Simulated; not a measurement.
## Formation energy and levels of the substitutional impurity Mg_In in InP (F-43m)

Aim: at which Fermi levels does Mg_In in InP (F-43m) change its charge? The model is a cell of 54 host atoms with 1 In taken out and 1 Mg put in.

Main program and level: unnamed code; place-levels on r2SCAN runs: charge-transition levels and formation energies with image-charge correction and potential alignment at the atomic sites; PAW set soft_1.

In doubt: warnings of the run leave room for a lower electronic state (in some of the runs), so energies may not be the lowest and differences between runs may mislead.

## (1) Starting point

The cell holds 54 atoms: 26 In, 27 P and 1 Mg. Cell: a = 12.532 Å, b = 12.532 Å, c = 12.532 Å, α = 60.0°, β = 60.0°, γ = 60.0°. It derives from InP (space group F-43m). Nearest the centre at fractional (0.333, 0.667, 0.667): Mg35 at 0.00 Å, P34 at 2.56 Å, P36 at 2.56 Å, P30 at 2.56 Å, P18 at 2.56 Å, In33 at 4.18 Å, In13 at 4.18 Å, In25 at 4.18 Å.

Coordinates:

```xyz
54
Lattice="0.0000 8.8613 8.8613 8.8613 0.0000 8.8613 8.8613 8.8613 0.0000" Properties=species:S:1:pos:R:3 pbc="T T T"
In    0.0000    0.0000    0.0000
P     1.4769    1.4769    1.4769
In    2.9538    2.9538    0.0000
P     4.4307    4.4307    1.4769
In    5.9076    5.9076    0.0000
P     7.3844    7.3844    1.4769
In    2.9538    0.0000    2.9538
P     4.4307    1.4769    4.4307
In    5.9076    2.9538    2.9538
P     7.3844    4.4307    4.4307
In    8.8613    5.9076    2.9538
P    10.3382    7.3844    4.4307
In    5.9076    0.0000    5.9076
P     7.3844    1.4769    7.3844
In    8.8613    2.9538    5.9076
P    10.3382    4.4307    7.3844
In   11.8151    5.9076    5.9076
P    13.2920    7.3844    7.3844
In    0.0000    2.9538    2.9538
P     1.4769    4.4307    4.4307
In    2.9538    5.9076    2.9538
P     4.4307    7.3844    4.4307
In    5.9076    8.8613    2.9538
P     7.3844   10.3382    4.4307
In    2.9538    2.9538    5.9076
P     4.4307    4.4307    7.3844
In    5.9076    5.9076    5.9076
P     7.3844    7.3844    7.3844
In    8.8613    8.8613    5.9076
P    10.3382   10.3382    7.3844
In    5.9076    2.9538    8.8613
P     7.3844    4.4307   10.3382
In    8.8613    5.9076    8.8613
P    10.3382    7.3844   10.3382
Mg   11.8151    8.8613    8.8613
P    13.2920   10.3382   10.3382
In    0.0000    5.9076    5.9076
P     1.4769    7.3844    7.3844
In    2.9538    8.8613    5.9076
P     4.4307   10.3382    7.3844
In    5.9076   11.8151    5.9076
P     7.3844   13.2920    7.3844
In    2.9538    5.9076    8.8613
P     4.4307    7.3844   10.3382
In    5.9076    8.8613    8.8613
P     7.3844   10.3382   10.3382
In    8.8613   11.8151    8.8613
P    10.3382   13.2920   10.3382
In    5.9076    5.9076   11.8151
P     7.3844    7.3844   13.2920
In    8.8613    8.8613   11.8151
P    10.3382   10.3382   13.2920
In   11.8151   11.8151   11.8151
P    13.2920   13.2920   13.2920
```

Known beforehand: the electronic dielectric constant, 11.88, and the static one, 14.87, computed on the host (DFPT, PBEsol, on the r2SCAN cell), and a cell off the functional's own equilibrium shifts the ionic part.

The cell's shortest repeat is 12.5 Å.

## (2) Charge states

Levels follow from differences of total energies between charge states, each relaxed by itself.

Each atom starts 0.05 Å or so off its site in a random direction: a symmetric start keeps its symmetry, and would miss off-centre moves and Jahn–Teller distortions. Forces are taken on a 2×2×2 shifted mesh. The cell holds 1 electron more than the neutral one, with a uniform background that keeps it neutral on the whole.

The sampling was tested on the host first: at the k-points planned (1x1x1 shifted 0.25 0.25 0.25) its energy lies 0.084 eV an atom from the dense-mesh value, so the final energies take a denser sampling.

One state's input; the others differ in charge, spin, start and seed, and in occupations where the table says so.

File qm1.relax/input.yaml:

```yaml
crystal:
  lattice:
    - [0.0, 2.95377763, 2.95377763]
    - [2.95377763, 0.0, 2.95377763]
    - [2.95377763, 2.95377763, 0.0]
  atoms:
    - { symbol: In, position: [0.0, 0.0, 0.0] }
    - { symbol: P, position: [0.25, 0.25, 0.25] }
  supercell: [3, 3, 3]
  defects: [{ substitution: { at: 34, symbol: Mg } }]
total_charge: -1
basis:
  ecutwfc: 500
  xc_grid: 2
hamiltonian:
  xc: r2scan
  pseudopotentials: { kind: paw, paw: { folder: soft_1 } }
kpoints:
  mp_grid: { grid: [2, 2, 2], shift: [0.5, 0.5, 0.5] }
scf:
  occupations: { method: fixed }
  max_iter: 80
output:
  forces: true
  charged_corrections: { epsilon: 11.88, static_epsilon: 14.87 }
relax:
  f_tol: 0.02
  max_steps: 80
  random_displacement: { amplitude: 0.05, seed: 8072 }
checkpoint:
  write: "../qm1.relax.run"
  compress: false
  write_wavefunctions: true
  write_every: 100000
```

Command:

```sh
> dft run input.yaml --threads 4 --pin off --max-ram 15073MiB --backend cpu --events-out ev --progress --plain --runs-dir out
```

The run of this state that the levels use, under r2SCAN:

File qm1.point/input.yaml:

```yaml
crystal:
  checkpoint: "../qm1.relax.run"
  host: checkpoint
total_charge: -1
basis:
  ecutwfc: 500
  xc_grid: 2
hamiltonian:
  xc: r2scan
  pseudopotentials: { kind: paw, paw: { folder: soft_1 } }
kpoints:
  mp_grid: { grid: [2, 2, 2], shift: [0.5, 0.5, 0.5] }
scf:
  occupations: { method: fixed }
  max_iter: 80
output:
  forces: true
  eigenvalues: true
  charged_corrections:
    epsilon: 11.88
    static_epsilon: 14.87
    defect_position: [0.333333, 0.666667, 0.666667]
  eigenstates: { localisation: true }
  populations: true
  band_densities: [{ bands: [v1, v1] }, { bands: [c1, c1] }]
  write_density: true
  write_potential: true
  volumetric_format: npy
checkpoint:
  read: "../qm1.relax.run"
  write: "../qm1.point.run"
  compress: false
  write_wavefunctions: false
  write_every: 100000
```

Relaxations under r2SCAN at a 2×2×2 shifted mesh; times on 4 threads of Arm Neoverse V2, shared host:

```
charge  moment (μB)  occupations    outcome  steps  largest displacement against the far atoms (Å)     time
    −1            0        fixed  converged      4                                            0.04  7.1 min
     0            1        fixed  converged      5                                            0.04   22 min
    +1            0        fixed  converged      6                                            0.05   12 min
    +1            2        fixed  converged      4                                            0.03   18 min
```

Single points under r2SCAN at a 2×2×2 shifted mesh; times on 4 threads of Arm Neoverse V2, shared host:

```
charge  moment (μB)  occupations    outcome     time
    −1            0        fixed  converged     96 s
     0            1        fixed  converged  3.3 min
    +1            0        fixed  converged     97 s
    +1            2        fixed  converged  3.1 min
```

Distances (Å) from Mg35 to the nearest atoms after relaxation with r2SCAN:

```
charge  moment (μB)      1.      2.      3.      4.       5.       6.
    −1            0  P 2.52  P 2.52  P 2.52  P 2.52  In 4.15  In 4.15
     0            1  P 2.52  P 2.53  P 2.53  P 2.54  In 4.15  In 4.15
    +1            0  P 2.51  P 2.54  P 2.54  P 2.55  In 4.15  In 4.15
    +1            2  P 2.53  P 2.54  P 2.54  P 2.54  In 4.15  In 4.15
```

## (3) Placing the levels, r2SCAN

A charged cell interacts with its images and the background, and its potential has another zero than the host's. place-levels removes the first by a point-charge model, screened by the static dielectric constant since the ions have relaxed around the charge, and the second by comparing potentials at atoms far from the defect.

The host is a run of the defect-free crystal in the same cutoffs, grids and k-points, so that basis and sampling errors cancel in part in the differences. The host is run in a cell of 2 atoms on a matching mesh. Its band edges are searched through the zone by a band path, so the gap is smaller than, or equal to, that on the mesh. Chemical potentials are energies per atom of In (body-centred tetragonal) and Mg (hcp), run with the same functional and cutoff.

File levels.point.yaml:

```yaml
host:
  run: host.point.run
states: [qm1.point.run, q0_M1.point.run, qp1.point.run, qp1_M2.point.run]
geometry_from:
  qm1.point.run: qm1.relax.run
  q0_M1.point.run: q0_M1.relax.run
  qp1.point.run: qp1.relax.run
  qp1_M2.point.run: qp1_M2.relax.run
  host.point.run: host.relax.run
chemical_potentials:
  In:
    energy: -5611.882005
    dataset: <sha256 of the dataset>
  Mg:
    energy: -1926.407918
    dataset: "<sha256 of the dataset>"
epsilon: 11.88
static_epsilon: 14.87
vertical:
  - { from: qm1.point.run, to: qm1.point_neutral.run }
  - { from: qp1.point.run, to: qp1.point_neutral.run }
```

Command:

```sh
> dft place-levels levels.point.yaml -- --threads 4 --pin off --max-ram 15073MiB
```

Numbers of over 12 decimals in the logs are rounded to 6 here.

What it wrote:

```text
[... repeated set-up lines and file paths are left out, and long positions are rounded to six places ...]
(+1/0) 0.000 eV above the valence edge (-0.226 eV without the band-filling correction), 1.022 eV under the conduction edge; not on the lower envelope
(0/-1) 0.009 eV beneath the valence edge (-0.072 eV without the band-filling correction), in the valence band; not on the lower envelope
(+1/-1) 0.005 eV beneath the valence edge (-0.149 eV without the band-filling correction), in the valence band: charges between them are lowest nowhere
formation energy of charge +1: +0.320 eV with the Fermi level at the valence edge
formation energy of charge 0: +0.320 eV with the Fermi level at the valence edge
formation energy of charge -1: +0.311 eV with the Fermi level at the valence edge
vertical -1 to 0: no energy, since no alignment is typed
  the change from vertical[0].from (qm1.point.run) to vertical[0].to (qm1.point_neutral.run): by its potential at epsilon 11.88 it stands at 0.408 0.747 0.745, with an rms radius of about 6.1 Å (3.6 3.4 3.6 Å across the planes of the cell's vectors); [...]
vertical +1 to 0: no energy, since no alignment is typed
  the change from vertical[1].from (qp1.point.run) to vertical[1].to (qp1.point_neutral.run): by its potential at epsilon 11.88 it stands at 0.411 0.749 0.746, with an rms radius of about 6.7 Å (3.9 3.9 3.9 Å across the planes of the cell's vectors); [...]
  edges by r2scan, gap 1.022 eV; the host is sampled to repeats of 25.06 Å
  the defect's cells are sampled to repeats of 25.06 Å, like sampling
  charge +1: -168359.1271 eV with its correction of -0.125 eV, at epsilon 14.87, aligned at sites: -0.2507 eV, mean over 19 atomic sites at or beyond 6.27 Å from the defect at [0.3333, 0.6667, 0.6667], with +0.000000 for the charge's moments and without [...]
  charge 0: +0.000 eV for its dipole among its images, +0.000 omitted
  charge -1: -168346.3200 eV with its correction of +0.237 eV, at epsilon 14.87, aligned at sites: -0.1116 eV, mean over 19 atomic sites at or beyond 6.27 Å from the defect at [0.3333, 0.6667, 0.6667], with +0.000000 for the charge's moments and without [...]
  charge +1: states[3] (qp1_M2.point.run) stands 0.075 eV higher, with a moment of 2.00 μB against 0.00
  of states[2] (qp1.point.run): it parts from the run at its places by a charge that spreads by about 3.9 Å along one vector (1.8 Å or more is wide), by its potential at epsilon 11.88, taken for that of held ions (one typed too small widens it), where the [...]
  of states[1] (q0_M1.point.run): a band-filling correction moves a carrier to the host's band edge, which changes its energy by -0.063 eV; band_overlap_at_count; stability_check_not_made; of the run under geometry_from: band_overlap_at_count
  of states[0] (qm1.point.run): it parts from the run at its places by a charge that spreads by about 3.6 Å along one vector (1.8 Å or more is wide), by its potential at epsilon 11.88, taken for that of held ions (one typed too small widens it), where the [...]
  of states[3] (qp1_M2.point.run): how wide its charge is, is not read beside other atoms or cores, and a band state would take no correction. [...]
  of vertical[0].from (qm1.point.run): it parts from the run at its places by a charge that spreads by about 3.6 Å along one vector (1.8 Å or more is wide), by its potential at epsilon 11.88, taken for that of held ions (one typed too small widens it), where [...]
  of vertical[0].to (qm1.point_neutral.run): band_overlap_at_count; stability_check_not_made
  of vertical[1].from (qp1.point.run): band_overlap_at_count; of the run under geometry_from: band_overlap_at_count; of the run under geometry_from: earlier_solves_read_negative; [...]
  of vertical[1].to (qp1.point_neutral.run): band_overlap_at_count; stability_check_not_made
```

Wall time 0.31 s (4 threads of Arm Neoverse V2, shared host).

Levels between the charges placed, in eV above the valence top:

```
        gap (eV)  (+1/0)  (0/−1)
r2SCAN      1.02    0.00   -0.01
```

Corrections by state:

```
charge  moment (μB)  image terms and alignment (eV)  band filling (eV)  ε used  over the lowest of its charge, as the program ranks them, band filling apart (eV)
    +1          0.0                          -0.125             -0.288   14.87                                                                              0.000
     0          1.0                           0.000             -0.063       -                                                                              0.000
    −1          0.0                           0.237                  -   14.87                                                                              0.000
    +1          2.0                          -0.122                  -   14.87                                                                              0.075
```

The charged structures listed were also run neutral, and place-levels reads from each pair, by the potential or the spins, how wide the charge is by which they differ; that can be the carrier of either run.

```
charge  rms radius (Å)  spread where it is widest against the cell (Å)  wide from (Å)  reading
    +1             6.7                                            3.92           1.77     wide
    −1             6.1                                            3.60           1.77     wide
```

The neutral runs of these pairs need not share the spin of the lowest neutral state, and very wide values only mean spread over the cell.

From the program's caveats on the states, each cut to its opening words:

- charge +1: it parts from the run at its places by a charge that spreads by about 3.9 Å along one vector (1.8 Å or more is wide), by its potential at epsilon 11.88, taken [...]
- charge +1: a band-filling correction moves a carrier to the host's band edge, which changes its energy by -0.288 eV
- charge +1, 0 (1 μB): filled levels lie above empty ones at the fixed electron count
- charge 0 (1 μB): a band-filling correction moves a carrier to the host's band edge, which changes its energy by -0.063 eV
- charge 0 (1 μB), +1 (2 μB): flagged: stability check not made
- charge −1: it parts from the run at its places by a charge that spreads by about 3.6 Å along one vector (1.8 Å or more is wide), by its potential at epsilon 11.88, taken [...]
- charge +1 (2 μB): how wide its charge is, is not read beside other atoms or cores, and a band state would take no correction
- charge +1 (2 μB): its moments are held at its close (magnetization.spin_locking), by a field of 0.028 eV a Bohr magneton, and its energy and levels are of the state that this [...]

Formation energies (eV), elemental references (Δμ(In) = 0.00 eV, Δμ(Mg) = 0.00 eV):

```
charge  Fermi level at the valence top  at the conduction bottom
    +1                            0.32                      1.34
     0                            0.32                      0.32
    −1                            0.31                     -0.71
```

## (4) Outcome

| Property | Result |
| --- | --- |
| gap of the host | 1.02 eV (r2SCAN) |
| level (plus 1/0) | 0.00 eV above the valence top, not a change between lowest states (-0.23 eV above the valence top without the band-filling term) |
| level (0/minus 1) | 0.01 eV below the valence top, not a change between lowest states (-0.07 eV above the valence top without the band-filling term) |
| lowest of the charges placed, just above the valence top (0.02 eV) | −1 |
| lowest of the charges placed, just below the conduction bottom (0.02 eV) | −1 |
| lowest formation energy at mid-gap of the charges run, elemental references | -0.20 eV |

What this shows: Of the charges placed (−1, 0 and +1), −1 is the lowest from 0.02 eV above the valence top to 0.02 eV below the conduction bottom, a gap of 1.02 eV. Charges below −1 were not placed, so these runs say nothing of levels that involve them. States placed: +1 at 0 μB and 2 μB; 0 at 1 μB; −1 at 0 μB. Other spin states or structures, where not listed, weren't placed. The program finds carriers beyond a band edge of the host and adds a band-filling term at charge 0 (-0.06 eV) and +1 (-0.29 eV); steps to such a charge show no bound level, and a defect level inside a band would be read the same way. Mg is taken at its element; compounds, which aren't counted here, bound the chemical potentials and would shift these formation energies. Limits: r2SCAN makes the gap too small and tends to spread out bound carriers; spin–orbit coupling, which can matter with heavy atoms, is left out.

[Logs are printed without paths, hosts, clocks, repeated set-up lines and the standing remarks that a program may print on its own settings, such as how far it seeks lower states.]

[Hosts, paths, dates, database ids (printed as entryN), source tags and the programs' standing remarks are cut or masked in the printed files.]

[Where a table of states has a column of steps, it counts the stored structures, which are thinned; the runs took as many ionic steps or more.]

[A defect's name tells the site on which it was built; relaxed atoms can leave that site.]

[For some hosts the program warned that the k-mesh of the response run may be too coarse for force constants and the static dielectric constant; such warnings are not shown here.]
